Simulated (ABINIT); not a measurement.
Planning a run of ABINIT 10.8.3 on PbI2 (P-3m1). The input:

```
acell 3*1.0 Angstrom
rprim 
  4.554999999978 0.000000000005 0.000000000000
  -2.277499999993 3.944745714217 0.000000000000
  0.000000000000 0.000000000000 6.977000000000
ntypat 2
znucl 82 53
natom 3
typat 1 2 2
xred 
  0.000000000000 0.000000000000 0.000000000000
  0.333333333333 0.666666666667 0.265000000000
  0.666666666667 0.333333333333 0.735000000000
pp_dirpath "pseudos"
pseudos "Pb.upf, I.upf"
ecut 34
ngkpt 3 3 2
nshiftk 1
shiftk 0 0 0
kptopt 1
chksymbreak 0
istwfk *1
occopt 1
irdwfk 1
optdriver 3
nband 168
ecuteps 4.5
inclvkb 2
awtr 1
symchi 1
gwcalctyp 1
nfreqre 0
nfreqim 16
indata_prefix "in"
outdata_prefix "out"
tmpdata_prefix "tmp"
```

```sh
OMP_NUM_THREADS=1 mpirun -n 4 abinit run.abi > log
```

Estimate wall time and host memory on 4 MPI ranks of Arm Neoverse V1, shared host.

It took 6.1 min; on shared hardware allow 3 min to 12 min. Peak host memory was 1.7 GiB.

[Paths, hosts, dates, memory and timing lines, banners, echoed tables and standing remarks are left out of the program output.]

[Logs are printed without paths, hosts, clocks, repeated set-up lines and the standing remarks that a program may print on its own settings, such as how far it seeks lower states.]

[Runs of the session that timed out or met a known fault of the program may be left out.]

[Hosts, paths, dates, database ids (printed as entryN), source tags and the programs' standing remarks are cut or masked in the printed files.]

[G0W0 gaps are taken among the corrected bands and points alone; a level outside them can change the order at an edge.]

[Where the unnamed code stands beside ABINIT at settings called matched, ABINIT's density can come from a denser mesh and the files from another edition; pairs whose starting gaps differed by over 0.03 eV were left out, so agreement reads better than it is.]
